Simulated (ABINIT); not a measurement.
# MgTe (F-43m): G0W0 with ABINIT, start to end, part 3 of 3

Aim: the G0W0 gap of MgTe (F-43m) on LDA, step by step.

ABINIT 10.8.3; LDA and many-body steps on it, plane waves. Known limits of the many-body steps: not at the basis limit; no spin-orbit coupling.

So far. Step 4 (Empty states on the mesh, 4×4×4 mesh, 48 bands): On this mesh the gap is 2.179 eV. Step 5 (Screening, 4×4×4 mesh, 44 bands, screening to 87.1 eV): Local fields lower ε∞ by 15 %.

## 6. Self-energy, 4×4×4 mesh, 44 bands, screening to 87.1 eV

The self-energy is evaluated for the states that the input lists, and the levels follow from it, in one-shot runs by the linearised quasiparticle equation.

This step: G0W0 on LDA, plane waves, norm-conserving pseudopotentials.

The input, run.abi:

```
acell 3*1.0 Angstrom
rprim 
  0.000000000000 3.231998823900 3.231998823900
  3.231998823900 0.000000000000 3.231998823900
  3.231998823900 3.231998823900 0.000000000000
ntypat 2
znucl 12 52
natom 2
typat 1 2
xred 
  0.000000000000 0.000000000000 0.000000000000
  0.750000000000 0.750000000000 0.750000000000
pp_dirpath "pseudos"
pseudos "Mg.upf, Te.upf"
ecut 39
ngkpt 4 4 4
nshiftk 1
shiftk 0 0 0
kptopt 1
chksymbreak 0
istwfk *1
occopt 1
irdwfk 1
optdriver 4
nband 44
gwcalctyp 0
ecutsigx 39
symsigma 1
nkptgw 1
kptgw 
  0.0000000000 0.0000000000 0.0000000000
bdgw 
  15 21
ecuteps 3.2
irdscr 1
ppmodel 1
indata_prefix "in"
outdata_prefix "out"
tmpdata_prefix "tmp"
```

Run with:

```
$ OMP_NUM_THREADS=1 mpirun -n 4 abinit run.abi > log
```

Numbers of over 12 decimals in the logs are rounded to 6 here.

The log of the run:

```text
.Version 10.8.3 of ABINIT. v10.8.2 released Aug 2026.

 Symmetries : space group F-4 3 m (#216); Bravais cF (face-center cubic)
[... echo of the input left out ...]
== DATASET  1 ==================================================================
-   mpi_nproc: 4, omp_nthreads: 1 (-1 if OMP is not activated)

--- !DatasetInfo
iteration_state: {dtset: 1, }
dimensions: {natom: 2, nkpt: 8, mband: 44, nsppol: 1, nspinor: 1, nspden: 1, mpw: 5346, }
cutoff_energies: {ecut:  39.0, pawecutdg:  -1.0, }
electrons: {nelect:   3.40000000E+01, charge:   0.00000000E+00, occopt:   1.00000000E+00, tsmear:   1.00000000E-02, }

 SIGMA: Calculation of the GW corrections

 Based on a program developped by R.W. Godby, V. Olevano, G. Onida, and L. Reining.
 Incorporated in ABINIT by V. Olevano, G.-M. Rignanese, and M. Torrent.
.Using double precision arithmetic ; gwpc =  8

[... cell and pseudopotentials left out ...]
--------------------------------------------------------------------------------

 ==== K-mesh for the wavefunctions ====
 Number of points in the irreducible wedge :     8
[... list of points left out ...]
 Together with 24 symmetry operations and time-reversal symmetry
 yields    64 points in the full Brillouin Zone.

 ==== Q-mesh for screening function ====
 Number of points in the irreducible wedge :     8
[... list of points left out ...]
 Together with 24 symmetry operations and time-reversal symmetry
 yields    64 points in the full Brillouin Zone.

 vcoul_init : cutoff-mode = AUXILIARY_FUNCTION
 q-points for optical limit:   1
     1)      0.000010    0.000020    0.000030
 setmesh: FFT mesh size selected  =    50x   50x   50
          total number of points  =       125000

 Number of electrons calculated from density =   34.0000; Expected =   34.0000
 average of density, n =  0.074617
 r_s =    1.4735
 omega_plasma =   26.3497 [eV]

 === KS Band Gaps ===
  >>>> For spin  1
   Minimum direct gap =   2.1792 [eV], located at k-point      :   0.0000  0.0000  0.0000
   Fundamental gap    =   2.1792 [eV], Top of valence bands at :   0.0000  0.0000  0.0000
                                       Bottom of conduction at :   0.0000  0.0000  0.0000
 SIGMA fundamental parameters:
 PLASMON POLE MODEL  1
 number of plane-waves for SigmaX                 5209
 number of plane-waves for SigmaC and W            137
 number of plane-waves for wavefunctions          5209
 number of bands                                    44
 number of independent spin polarizations            1
 number of spinorial components                      1
 number of k-points in IBZ                           8
 number of q-points in IBZ                           8
 number of symmetry operations                      24
 number of k-points in BZ                           64
 number of q-points in BZ                           64
 number of frequencies for dSigma/dE                 9
 frequency step for dSigma/dE [eV]                0.25
 number of omega for Sigma on real axis              0
 max omega for Sigma on real axis  [eV]           0.00
 zcut for avoiding poles [eV]                     0.10

 EPSILON^-1 parameters (SCR file):
 dimension of the eps^-1 matrix on file            137
 dimension of the eps^-1 matrix used               137
 number of plane-waves for wavefunctions          5209
 number of bands                                    44
 number of q-points in IBZ                           8
 number of frequencies                               2
 number of real frequencies                          1
 number of imag frequencies                          1

 matrix elements of self-energy operator (all in [eV])

 Perturbative Calculation

--- !SelfEnergy_ee
iteration_state: {dtset: 1, }
kpoint     : [   0.000,    0.000,    0.000, ]
spin       : 1
KS_gap     :    2.179
QP_gap     :    3.327
Delta_QP_KS:    1.148
data: !SigmaeeData |
     Band     E0 <VxcDFT>   SigX SigC(E0)      Z dSigC/dE  Sig(E)    E-E0       E
       15   2.493 -12.856 -14.868   1.916   0.790  -0.266 -12.931  -0.076   2.417
       16   2.493 -12.856 -14.868   1.916   0.790  -0.266 -12.931  -0.076   2.417
       17   2.493 -12.856 -14.868   1.916   0.790  -0.266 -12.931  -0.076   2.417
       18   4.672 -10.278  -6.103  -2.854   0.812  -0.232  -9.206   1.072   5.744
       19   7.903  -9.368  -4.708  -3.393   0.800  -0.251  -8.355   1.014   8.917
       20   7.903  -9.368  -4.708  -3.393   0.800  -0.251  -8.355   1.014   8.917
       21   7.903  -9.368  -4.708  -3.393   0.800  -0.251  -8.355   1.014   8.917

== END DATASET(S) ==============================================================
================================================================================

 -outvars: echo values of variables after computation  --------
           etotal      0.0000000000E+00
            nband          44
             nkpt           8
          spgroup         216
 [... the other variables as echoed above ...]

 Calculation completed.
```

The job ended after 3.9 s (4 MPI ranks of Arm Neoverse V1, shared host; peak memory 0.88 GiB).

Numbers from this step:

```
G0W0 gap on the points computed              : 3.327 eV
starting gap on the mesh                     : 2.179 eV
k of the valence top                         : 0, 0, 0
k of the conduction bottom                   : 0, 0, 0
Z at the valence top                         : 0.79
Z at the conduction bottom                   : 0.812
least direct G0W0 gap on the computed points : 3.327 eV
```

The gap on the mesh goes from 2.18 eV to 3.33 eV, a correction of +1.15 eV.

Limits: finite bands, cutoff and mesh; no spin-orbit coupling. v1 is the top filled band, c1 the lowest empty one. The levels before and after the correction (eV, zero at the valence-band top of each column):

|  | conduction bottom | valence top |
| --- | --- | --- |
| Kohn-Sham | 2.18 | 0.00 |
| G0W0 | 3.33 | 0.00 |

|  | level | energy (eV) |
| --- | --- | --- |
| Kohn-Sham | Γ v3-v1 | 0.000 |
| Kohn-Sham | Γ c1 | 2.179 |
| Kohn-Sham | Γ c2-c4 | 5.411 |
| G0W0 | Γ v3-v1 | 0.000 |
| G0W0 | Γ c1 | 3.327 |
| G0W0 | Γ c2-c4 | 6.500 |

## 7. Where the time went

Times are wall times on 4 MPI ranks of Arm Neoverse V1, shared host, good to a factor of about two.

| step | time | share | memory (GiB) |
| --- | --- | --- | --- |
| ground state | 20 s | 28 % | 0.37 |
| bands along the symmetry lines | 24 s | 33 % | 0.37 |
| empty states on the mesh | 12 s | 17 % | 0.31 |
| screening | 12 s | 17 % | 0.82 |
| self-energy | 3.9 s | 5 % | 0.88 |

## 8. What came out

```yaml
lda_gap: 2.18 eV, direct
g0w0_gap_on_the_mesh: 3.33 eV
gw_settings: 4×4×4 mesh, 44 bands, screening to 87.1 eV, Godby-Needs plasmon pole
known_limits: not at the basis limit; no spin-orbit coupling
```

In words: G0W0 moves the gap on the mesh from 2.18 eV to 3.33 eV (+1.15 eV), with Z of 0.79 and 0.81 at the edges. Local fields lower the RPA ε∞ on this mesh from 7.72 to 6.56. Only 1 of the mesh's irreducible points was corrected, so a valley elsewhere could overtake. Bands and cutoff are finite, so the gap is not at the basis limit. The miss can reach some tenths of an eV and take either sign; the mesh is an error of its own. In the G0W0 run levels were corrected at 1 k point alone, so a gap called «on the mesh» is the least over those, and an edge elsewhere would be missed. The many-body steps are scalar-relativistic: spin-orbit coupling is not in them.

[Paths, hosts, dates, memory and timing lines, banners, echoed tables and standing remarks are left out of the program output.]

[Logs are printed without paths, hosts, clocks, repeated set-up lines and the standing remarks that a program may print on its own settings, such as how far it seeks lower states.]

[Runs of the session that timed out or met a known fault of the program may be left out.]

[Hosts, paths, dates, database ids (printed as entryN), source tags and the programs' standing remarks are cut or masked in the printed files.]

[G0W0 gaps are taken among the corrected bands and points alone; a level outside them can change the order at an edge.]

[Where the unnamed code stands beside ABINIT at settings called matched, ABINIT's density can come from a denser mesh and the files from another edition; pairs whose starting gaps differed by over 0.03 eV were left out, so agreement reads better than it is.]
